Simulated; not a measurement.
Records of electronic-structure calculations.

LiCo2O4: spectral function in the small cell's zone. It takes space group P2/m (No. 10, monoclinic). The conventional cell has a = 4.820 Å, b = 2.843 Å, c = 9.840 Å, α = 90.00°, β = 99.58°, γ = 90.00°. Nearest to Co lie 6 O at 1.89 to 1.90 Å. Nearest to Co lie 6 O at 1.87 to 1.92 Å. Co has 6 O at 1.90 Å nearest. Co has 6 O at 1.88 to 1.92 Å nearest. Nearest to O lie 3 Co at 1.88 to 1.89 Å and 1 Li at 2.17 Å. Nearest to O lie 3 Co at 1.87 to 1.90 Å and 1 Li at 2.17 Å. Farther neighbours and most contacts between anions are not listed. The calculation used DFT, LDA+U, plane-wave PAW, default files, scalar-relativistic, with cutoff 420 eV, 8×12×4 k-mesh, Fermi-Dirac occupations, smearing width 0.05 eV, collinear spin, photon energies (21.2, 100, 1253.6, 1486.7, 9251.7) eV, gaussian fwhm 0.2 eV, lorentzian fwhm at zero 0.2 eV, lorentzian slope 0.05 eV per eV, sample temperature 77 K, light linear, analyser angle 54.7 deg from the beam (unpolarised) or the polarisation (linear), emission gaussian fwhm 0.3 eV, DOS k mesh 10×16×6, DOS method tetrahedron, spectral half width 0.08 eV, supercell matrix ([1, 0, 0], [0, -1, 0], [-1, 0, -2]), paw, starting moments on Co, summing to 8 μB in one of its runs. The least gap of the main run, on its meshes and path is 0.20 eV and the weight of the stored levels near the edges (6 eV each way at most) held by levels of under half a state is 0 %, in 0.0 levels a point. The strongest listed peak within 13 eV of the zero, at 1486.7 eV is 1.1 eV binding, mostly Co 3d and the strongest listed peak within 13 eV of the zero, at 21.2 eV is 1.2 eV binding, mostly O 2p. The Co 3d centre of the filled part is -3.45 eV (7.4 states an atom). It took 2 runs, 27 min in all on 4 threads of Intel Xeon Platinum 8375C at 2.90GHz (Ice Lake), shared host (the runs of this entry). In LiCo2O4, 84 % of the unfolded weight of the stored levels near the edges (6 eV each way at most) lies in levels of weight 0.8 or more, which follow one band of the small cell, and 0 % in levels under 0.5 (counting the strongest levels, 40 or so a point); close or degenerate levels can share a band's weight without a visible splitting, and the cell has a gap of 0.20 eV. At 21.2 eV the valence spectrum has its highest listed peaks within 10.8 eV at 1.2 eV (O 2p), 2.2 eV (O 2p), 4.3 eV (O 2p) and 5.2 eV (O 2p). The run is spin-polarised, with a total moment of 1.99 μB a cell (absolute 2.50). The program's warnings: look outside group, minimisation memory short and moment headroom below auto. Semilocal Kohn–Sham gaps are too small.

[Hosts, paths, dates, database ids (printed as entryN), source tags and the programs' standing remarks are cut or masked in the printed files.]

[Maps of the electrostatic potential energy from the program leave out the sawtooth potential of an applied field or a dipole correction, so their vacuum need not be flat; work functions include it.]
